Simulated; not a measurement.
# SiO2 (P3_221): H_O, q = +1, part 2 of 2

Aim: the structure, spin and electronic states of H_O in SiO2 (P3_221) with charge +1. The model is a cell of 72 host atoms with 1 O taken out and 1 H put in.

Plane-wave PAW DFT, PBEsol; relaxation and single points of a defect supercell at fixed charge in a uniform background.

So far: Set-up; Geometry, PBEsol.

### 3. Single point

Level of this step: plane-wave PAW DFT, PBEsol; single point of a charged defect supercell on the structure relaxed with PBEsol.

Defect states can disperse in a cell of this size, so the energy is taken again at a 2×2×2 shifted mesh, on the relaxed structure. This run also reports how far each state near the gap is spread.

The sampling is now a 2×2×2 shifted mesh.

File qp1.point/input.yaml:

```yaml
crystal:
  checkpoint: "../qp1.relax.run"
  host: checkpoint
total_charge: 1
basis:
  ecutwfc: 420
  xc_grid: 2
hamiltonian:
  xc: pbesol
kpoints:
  mp_grid: { grid: [2, 2, 2], shift: [0.5, 0.5, 0.5] }
scf:
  occupations: { method: fermi_dirac, width: 0.01 }
  max_iter: 80
output:
  forces: true
  eigenvalues: true
  charged_corrections:
    epsilon: [2.49, 2.49, 2.52]
    static_epsilon: [4.62, 4.62, 4.85]
    defect_position: [0.293451, 0.427731, 0.440576]
  eigenstates: { localisation: true }
  populations: true
  band_densities: [{ bands: [v1, v1] }, { bands: [c1, c1] }]
  write_density: true
  write_potential: true
  volumetric_format: npy
checkpoint:
  read: "../qp1.relax.run"
  write: "../qp1.point.run"
  compress: false
  write_wavefunctions: false
  write_every: 100000
```

Command:

```console
$ dft run input.yaml --threads 8 --pin off --max-ram 22609MiB --backend cpu --events-out ev --progress --plain --runs-dir out
```

Numbers of over 12 decimals in the logs are rounded to 6 here.

The log of the run:

```text
[...]
crystal.checkpoint: the structure is that of <dir>, a `relax` run, at its step 9: its result, under pbesol at a charge of 1 e; 72 atoms read, 0 with a starting moment; crystal.structure_sha256 for this input is
[...]
Crystal: 72 atoms, lattice volume = 922.944 Å³
Basis set: ecut = 420 eV, 18049 PW (Γ), exchange–correlation on 144×144×150 points (8 copies of the dense FFT grid, shifted against one another)
Bands: 261, of which v1, the nominal top of the filled ones, is band 189 counted from 1 (188 counted from 0)
Symmetry: 1 space group operations
[...]
k-points: 4 of 8 (time reversal used)
[...]
SCF iter   4: F=-41375.630211 eV  HF=-41375.630211 eV  |F-HF|=2.88e-8  |Δ(HF+E_count)|=   8.00e-8  Δρ=2.63e-6  dr2=5.97e-8  ethr=2.65e-11  ⟨swp⟩=9.5  Hψ=7709  notcnv=0
SCF 1 converged in 4 iterations: F = -41375.630211 eV  dr2 = 5.97e-8
[...]
SCF converged after 4 iterations
Free energy (F): -41375.630211 eV
[...]
Internal energy: -41375.630211 eV  (E = F + TS)
E sigma→0 (E₀):  -41375.630211 eV
Fermi energy:    4.455278 eV
[...]
--- Forces (eV/Å), atoms counted from 1 ---
  atom   1  Si    -0.00226703     0.00032723     0.00661532
  atom   2  Si    -0.00177678    -0.00677012     0.00138042
  [... 1 atom left out ...]
  atom   4  O     -0.01006143     0.00369751    -0.00374790
  atom   5  H     -0.00127801    -0.00102103    -0.00339684
  [... 1 atom left out ...]
  atom   7  O     -0.00386875     0.00394497     0.00046640
  [... 3 atoms left out ...]
  atom  11  Si    -0.00651688    -0.01232792     0.01376696
  [... 3 atoms left out ...]
  atom  15  O      0.00235413     0.00161968    -0.01002709
  [... 1 atom left out ...]
  atom  17  O     -0.00954489     0.01047051    -0.01411221
  [... 3 atoms left out ...]
  atom  21  Si    -0.00188962     0.00690850     0.00407642
  [... 3 atoms left out ...]
  atom  25  O      0.00484644    -0.00200543     0.00138203
  [... 1 atom left out ...]
  atom  27  O      0.01034759    -0.00200307    -0.00065010
  [... 8 atoms left out ...]
  atom  36  O      0.00759412     0.00249113     0.00033261
  [... 36 atoms left out ...]
  max |Σ_I F_I| component: 1.22e-4 eV/Å
[...]
F Makov-Payne    = n/a  (the rows are of the electrons' constant alone; dft place-levels tells what screens the charge)
[...]
--- Band table (eV) ---
[...]
[... further k-points left out ...]
--- Löwdin populations: 72 sites ---
  site symbol       q [e]
     0     Si      2.2247
     1     Si      2.2286
  [... 1 atom left out ...]
     3      O      6.7490
     4      H      1.1828
  [... 1 atom left out ...]
     6      O      6.7522
  [... 3 atoms left out ...]
    10     Si      2.3077
  [... 3 atoms left out ...]
    14      O      6.7513
  [... 1 atom left out ...]
    16      O      6.7503
  [... 3 atoms left out ...]
    20     Si      2.2910
  [... 3 atoms left out ...]
    24      O      6.7473
  [... 1 atom left out ...]
    26      O      6.7439
  [... 8 atoms left out ...]
    35      O      6.7736
  [... 36 atoms left out ...]
  spilling = 0.013753 (of n_electrons = 378.000000)
--- Band densities, each state counted as filled ---
  window                                       electrons  max residual (eV)  cut levels
  bands: [v1, v1]                               2.000000             3.2e-9           0
  bands: [c1, c1]                               2.000000             1.1e-4           0
```

The job ended after 52 s (8 threads of Arm Neoverse V2, shared host; peak memory 4.3 GiB).

In the SCF lines HF is the Harris–Foulkes energy and dr2 the Hartree energy of the density residual, in eV; the loop may stop once dr2 is under the threshold and the program's other checks hold. Hψ counts applications of the Hamiltonian.

Under PBEsol at a 2×2×2 shifted mesh the largest force component on this structure is 0.01 eV/Å.

From eigenstates.tsv, first k-point; energies on the run's zero. The participation number counts the atoms that a state is spread over, of 72; bands count from 0.

```csv
spin,band,energy (eV),occupation,participation,largest share on,share
both,183,2.087,2.00,36.0,O62,0.06
both,184,2.114,2.00,34.3,O8,0.06
both,185,2.137,2.00,26.0,O68,0.08
both,186,2.182,2.00,34.8,O34,0.06
both,187,2.215,2.00,34.6,O69,0.05
both,188,2.231,2.00,28.5,O72,0.08
both,189,6.685,0.00,6.5,H5,0.26
both,190,8.703,0.00,61.9,H5,0.04
both,191,9.225,0.00,29.9,H5,0.13
both,192,9.406,0.00,31.7,H5,0.11
both,193,9.540,0.00,35.1,H5,0.08
```

Under PBEsol at the first k-point of a 2×2×2 shifted mesh, the highest filled state is spread over 29 of 72 atoms, and the lowest empty one, 4.45 eV above it, is spread over 7 of 72 atoms.

Löwdin populations of the atoms near the centre, and their excess over far atoms of the same element, which can also hold differences between inequivalent host sites (the log counts sites from 0):

```csv
atom,distance from the centre (Å),electrons,excess
H5,0.19,1.183,-
Si21,1.69,2.291,0.063
Si11,1.72,2.308,0.080
O25,2.43,6.747,-0.021
O15,2.55,6.751,-0.017
O17,2.58,6.750,-0.018
O4,2.60,6.749,-0.020
O27,2.61,6.744,-0.025
```

Smooth density of the highest filled band in the bc plane at fractional x = 0.294, through the centre, with atoms of Si and H and O within 0.45 Å of it.

Values in units of 1e-2 Å⁻³, 13 rows by 16 columns, each cell a mean:
```
0.2 0.0 0.2 0.2 0.0 0.1 1.7 1.9 0.1 0.0 0.0 0.1 0.0 0.2 1.7 2.5
0.0 0.1 0.6 0.6 0.1 0.1 0.8 0.4 0.0 0.0 0.3 0.6 0.1 0.1 0.9 0.3
0.1 0.2 0.1 0.1 0.0 0.0 0.0 0.0 0.0 0.1 0.1 0.1 0.0 0.0 0.0 0.0
0.3 0.6 0.1 0.0 0.0 0.0 0.0 0.1 0.6 0.9 0.1 0.0 0.0 0.0 0.0 0.1
0.1 0.1 0.0 0.0 0.0 0.0 0.0 0.0 0.2 0.2 0.0 0.0 0.0 0.0 0.0 0.1
0.0 0.0 0.0 0.0 0.0 0.0 0.0 0.0 0.0 0.0 0.0 0.0 0.0 0.0 0.0 0.0
0.0 0.0 0.0 0.0 0.0 0.0 0.0 0.0 0.0 0.0 0.0 0.0 0.0 0.0 0.1 0.1
0.0 0.0 0.0 0.0 0.0 0.0 0.0 0.0 0.0 0.0 0.1 0.0 0.0 0.0 0.6 0.3
0.0 0.0 0.0 0.0 0.0 0.0 0.0 0.0 0.0 0.0 0.0 0.0 0.0 0.0 0.0 0.0
0.2 0.3 0.1 0.0 0.0 0.0 0.0 0.0 0.0 0.0 0.0 0.0 0.0 0.0 0.0 0.0
0.5 0.4 0.1 0.0 0.0 0.0 0.0 0.0 0.0 0.0 0.0 0.0 0.0 0.0 0.0 0.1
0.0 0.0 0.0 0.0 0.0 0.0 0.0 0.0 0.0 0.0 0.0 0.0 0.0 0.0 0.0 0.0
0.1 0.0 0.0 0.1 0.0 0.0 0.1 0.2 0.0 0.0 0.0 0.0 0.0 0.0 0.1 0.3
```
Columns run along b (9.9 Å), rows up along c (10.9 Å). Atoms in or near the plane, at fractional coordinates: Si at (0.27, 0.00), H at (0.41, 0.43), Si at (0.25, 0.50), O at (0.43, 0.94), Si at (0.77, 0.00), O at (0.92, 0.43), Si at (0.77, 0.51), O at (0.93, 0.94).

Smooth density of the lowest empty band in the bc plane at fractional x = 0.294, through the centre, with atoms of Si and H and O within 0.45 Å of it.

Ten steps, logarithmic in the rise over the least value, from '_' (0.00 Å⁻³) to '@' (0.45 Å⁻³), each cell a mean:
```
________________________________________________________
________________________________________________________
________________________________________________________
________________________________________________________
________________________________________________________
________________________________________________________
________________________________________________________
________________________________________________________
____________________....________________________________
________________..------..______________________________
______________..==****++--..____________________________
____________::--##@@%%##==______________________________
____________::++%%@@@@##----==--..__..__________........
________....::**%%%%##==++####**--::--..__....__::--::..
________..::__--++++--++%%@@@@%%++..::____..______..____
__________..____..__::**%%@@%%##==..____________________
____________________::++**##++--..______________________
____________________..----::..::..______________________
____________________________..::________________________
________________________________________________________
________________________________________________________
________________________________________________________
________________________________________________________
________________________________________________________
```
Columns run along b (9.9 Å), rows up along c (10.9 Å). Atoms in or near the plane, at fractional coordinates: Si at (0.27, 0.00), H at (0.41, 0.43), Si at (0.25, 0.50), O at (0.43, 0.94), Si at (0.77, 0.00), O at (0.92, 0.43), Si at (0.77, 0.51), O at (0.93, 0.94).

Valence density in the bc plane at fractional x = 0.294, through the centre, with atoms of Si and H and O within 0.45 Å of it. It is the smooth field of the valence electrons, not physical close to the nuclei.

Values in e/Å³, 13 rows by 16 columns, each cell a mean:
```
0.5 0.1 0.3 0.5 0.3 0.8 4.1 4.2 0.5 0.2 0.4 0.5 0.3 0.8 4.2 4.2
0.4 0.3 0.7 0.6 0.2 0.3 1.3 1.5 0.4 0.3 0.7 0.7 0.2 0.3 1.3 1.5
0.7 0.5 0.2 0.1 0.0 0.0 0.1 0.3 0.6 0.5 0.2 0.1 0.0 0.0 0.1 0.3
1.6 1.1 0.2 0.0 0.0 0.0 0.0 0.3 1.3 0.9 0.1 0.0 0.0 0.0 0.0 0.3
0.3 0.2 0.1 0.1 0.1 0.1 0.0 0.1 0.2 0.2 0.1 0.1 0.1 0.1 0.0 0.1
0.0 0.0 0.1 0.3 0.3 0.2 0.1 0.0 0.0 0.0 0.1 0.3 0.3 0.2 0.1 0.1
0.2 0.1 0.2 0.3 0.2 0.3 0.4 0.2 0.1 0.1 0.3 0.4 0.2 0.6 2.0 1.4
0.5 0.3 0.7 0.7 0.3 0.3 1.0 0.6 0.2 0.4 0.9 0.6 0.3 0.8 4.3 3.3
0.3 0.4 0.5 0.3 0.1 0.1 0.2 0.3 0.3 0.4 0.4 0.2 0.1 0.1 0.4 0.5
1.2 0.8 0.1 0.0 0.0 0.0 0.1 0.4 1.2 0.7 0.1 0.0 0.0 0.0 0.1 0.4
0.8 0.5 0.1 0.0 0.0 0.0 0.0 0.2 0.6 0.4 0.1 0.0 0.0 0.0 0.0 0.2
0.1 0.1 0.1 0.2 0.2 0.1 0.0 0.0 0.0 0.0 0.1 0.2 0.2 0.1 0.0 0.0
0.1 0.0 0.1 0.3 0.3 0.3 0.5 0.4 0.1 0.0 0.1 0.3 0.3 0.3 0.5 0.4
```
Columns run along b (9.9 Å), rows up along c (10.9 Å). Atoms in or near the plane, at fractional coordinates: Si at (0.27, 0.00), H at (0.41, 0.43), Si at (0.25, 0.50), O at (0.43, 0.94), Si at (0.77, 0.00), O at (0.92, 0.43), Si at (0.77, 0.51), O at (0.93, 0.94).

### 4. One more run at this charge

The same structure is run with another model, to see what that does to the forces and levels; the change is named below.

File qp1.try0/input.yaml:

```yaml
crystal:
  lattice:
    - [9.89597334, 0.0, 0.0]
    - [-4.94798667, 8.57016431, 0.0]
    - [0.0, 0.0, 10.88247842]
  atoms:
    - { symbol: Si, position: [-0.00166371, 0.22966693, 0.1651203] }
    - { symbol: Si, position: [0.26564568, 0.26564188, -0.00148731] }
[... 1 atom line left out ...]
    - { symbol: O, position: [0.07441999, 0.35647568, 0.27921615] }
    - { symbol: H, position: [0.29438527, 0.41349652, 0.42918771] }
[... 1 atom line left out ...]
    - { symbol: O, position: [0.20916707, 0.13094963, 0.39142987] }
[... 3 atom lines left out ...]
    - { symbol: Si, position: [0.26238843, 0.25356825, 0.50121465] }
[... 3 atom lines left out ...]
    - { symbol: O, position: [0.13014165, 0.2186933, 0.59897737] }
[... 1 atom line left out ...]
    - { symbol: O, position: [0.42743568, 0.30209647, 0.56152911] }
[... 3 atom lines left out ...]
    - { symbol: Si, position: [0.23346334, 0.49983594, 0.32628107] }
[... 3 atom lines left out ...]
    - { symbol: O, position: [0.21124813, 0.61823721, 0.4098655] }
[... 1 atom line left out ...]
    - { symbol: O, position: [0.37218541, 0.57102253, 0.22901105] }
[... 7 atom lines left out ...]
    - { symbol: O, position: [0.43298305, 0.80173975, 0.56433348] }
    - { symbol: O, position: [0.3666676, 0.57441692, 0.72481585] }
[... 16 atom lines left out ...]
    - { symbol: O, position: [0.92289892, 0.30060694, 0.56174873] }
[... 18 atom lines left out ...]
    - { symbol: O, position: [0.86442434, 0.57184667, 0.72490483] }
  host:
    repeats: [2, 2, 2]
    atoms:
      - { symbol: Si, position: [0.0, 0.47037431, 0.33333333] }
      - { symbol: Si, position: [0.52962569, 0.52962569, 0.0] }
      # ... 7 more atoms of the perfect host
total_charge: 1
basis:
  ecutwfc: 420
  xc_grid: 2
  ecutrho_ratio: 12
hamiltonian:
  xc: pbesol
  dispersion: d3bj
kpoints:
  mp_grid: { grid: [1, 1, 1], shift: [0.25, 0.25, 0.25] }
scf:
  occupations: { method: fixed }
  algorithm: density_mixing
  max_iter: 80
output:
  forces: true
  eigenvalues: true
  charged_corrections:
    epsilon: [2.49, 2.49, 2.52]
    static_epsilon: [4.62, 4.62, 4.85]
    defect_position: [0.293451, 0.427731, 0.440576]
```

The log of the run:

```text
[...]
Crystal: 72 atoms, lattice volume = 922.944 Å³
Basis set: ecut = 420 eV, 18049 PW (Γ), exchange–correlation on 240×240×256 points (8 copies of the dense FFT grid, shifted against one another)
Bands: 261, of which v1, the nominal top of the filled ones, is band 189 counted from 1 (188 counted from 0)
Symmetry: 1 space group operations
[...]
k-points: 1
[...]
SCF iter   1: F=—  HF=-41383.729553 eV  |F-HF|=—  |Δ(HF+E_count)|=         —  Δρ=7.07e-3  dr2=4.55e-1  ethr=1.77e-3  ⟨swp⟩=5.0  Hψ=1049  notcnv=0  defer=69
[...]
SCF iter   3: F=—  HF=-41383.591523 eV  |F-HF|=—  |Δ(HF+E_count)|=   1.39e-2  Δρ=8.25e-4  dr2=1.39e-2  ethr=1.37e-5  ⟨swp⟩=4.0  Hψ=318  notcnv=0  defer=28
automatic band count: iteration 3 solves 219 bands in place of 261: the levels show a gap, and the empty bands left out lie too high to hold charge; the band table lists the bands solved (type scf.n_extra_bands for more)
SCF iter   4: F=—  HF=-41383.587121 eV  |F-HF|=—  |Δ(HF+E_count)|=   4.40e-3  Δρ=2.53e-4  dr2=5.54e-4  ethr=3.67e-6  ⟨swp⟩=3.0  Hψ=342  notcnv=0  defer=28
[...]
SCF iter   9: F=-41383.586030 eV  HF=-41383.586030 eV  |F-HF|=1.83e-8  |Δ(HF+E_count)|=   2.91e-9  Δρ=1.16e-6  dr2=1.29e-8  ethr=2.65e-11  ⟨swp⟩=4.0  Hψ=743  notcnv=0
SCF 1 converged in 9 iterations: F = -41383.586030 eV  dr2 = 1.29e-8
[...]
SCF converged after 9 iterations
Free energy (F): -41383.586030 eV
[...]
Internal energy: -41383.586030 eV  (E = F + TS)
E sigma→0 (E₀):  -41383.586030 eV
Fermi energy:    2.230885 eV
[...]
--- Forces (eV/Å), atoms counted from 1 ---
  atom   1  Si    -0.00074328     0.00380386     0.00451179
  atom   2  Si    -0.00070622    -0.00447092     0.00117564
  [... 1 atom left out ...]
  atom   4  O     -0.00869223    -0.00250824    -0.00592356
  atom   5  H      0.00023667    -0.00076588    -0.00354877
  [... 1 atom left out ...]
  atom   7  O     -0.00065802     0.00004178    -0.00369838
  [... 3 atoms left out ...]
  atom  11  Si    -0.00546781    -0.00812545     0.01325782
  [... 3 atoms left out ...]
  atom  15  O     -0.00189950     0.00203155    -0.00459310
  [... 1 atom left out ...]
  atom  17  O     -0.01093591     0.01086310    -0.01278193
  [... 3 atoms left out ...]
  atom  21  Si    -0.00103910     0.01048488     0.00678855
  [... 3 atoms left out ...]
  atom  25  O      0.00568130    -0.00459522    -0.00186678
  [... 1 atom left out ...]
  atom  27  O      0.00639522    -0.00314371    -0.00200258
  [... 8 atoms left out ...]
  atom  36  O      0.00304066     0.00154078     0.00031750
  [... 36 atoms left out ...]
  max |Σ_I F_I| component: 2.07e-5 eV/Å
[...]
--- Band table (eV) ---
[...]
```

Wall time 26 s (8 threads); peak memory 2.7 GiB.

The change under test: scf.algorithm = "density_mixing", basis.ecutrho_ratio = 12 and hamiltonian.dispersion = "d3bj". Keys that steer the run, such as step limits, occupations and the start, can differ too, as the input shows.

With another functional, other potentials or another cell content the total energies don't compare. The largest force component is 0.013 eV/Å, against 0.013 at the end of the first run.

From the caveats of place-levels on the PBEsol run of this state at a 2×2×2 shifted mesh, each cut to its opening words:

- charge +1: its displacements don't fall off away from the defect: farther atoms stand 0.029 Å off the host's places

### 5. Summary of results

```
charge                                                                 : +1
total moment                                                           : none, the run has no spin polarisation
energy gained in the first finished relaxation of this state as set up : 2.84 eV, from the randomly displaced start
largest displacement from the ideal sites                              : 0.26 Å
neighbours of H5                                                       : Si 1.65, Si 1.69, O 2.52, O 2.54, O 2.55, O 2.55, O 2.56, O 2.58 Å
correction by place-levels, image charge and alignment (PBEsol)        : 0.33 eV
move of H5 off its site                                                : 0.19 Å
highest filled state at the first k-point                              : spread over 29 of 72 atoms
lowest empty state at the first k-point                                : 4.45 eV above it, spread over 7 of 72 atoms
```

At charge +1 the cell relaxes by 2.84 eV from its start (a figure that depends in part on that start) in its first finished relaxation; after the last one (PBEsol) atoms stand up to 0.26 Å from the ideal sites; at the first k-point the highest filled state is spread over 29 of 72 atoms and the lowest empty one lies 4.45 eV above it. place-levels (PBEsol) holds charge +1 at 0 μB, and puts (+2/+1) at 0.00 eV (with band filling) and (+1/0) at 3.70 eV above the valence top, with a gap of 5.72 eV. The energy fell by 2.838 eV from the randomly displaced start; against the sites as typed, O25 ends farthest off, by 0.26 Å, once the mean shift is taken out. Against a neutral run at the same places, place-levels reads the difference in charge as narrow (1.44 Å where it is widest against the cell, wide from 1.48 Å); the carrier so read can be that of either run. Keep in mind: PBEsol makes the gap too small and tends to spread out bound carriers.

[Logs are printed without paths, hosts, clocks, repeated set-up lines and the standing remarks that a program may print on its own settings, such as how far it seeks lower states.]

[Hosts, paths, dates, database ids (printed as entryN), source tags and the programs' standing remarks are cut or masked in the printed files.]

[A defect's name tells the site on which it was built; relaxed atoms can leave that site.]

[For some hosts the program warned that the k-mesh of the response run may be too coarse for force constants and the static dielectric constant; such warnings are not shown here.]
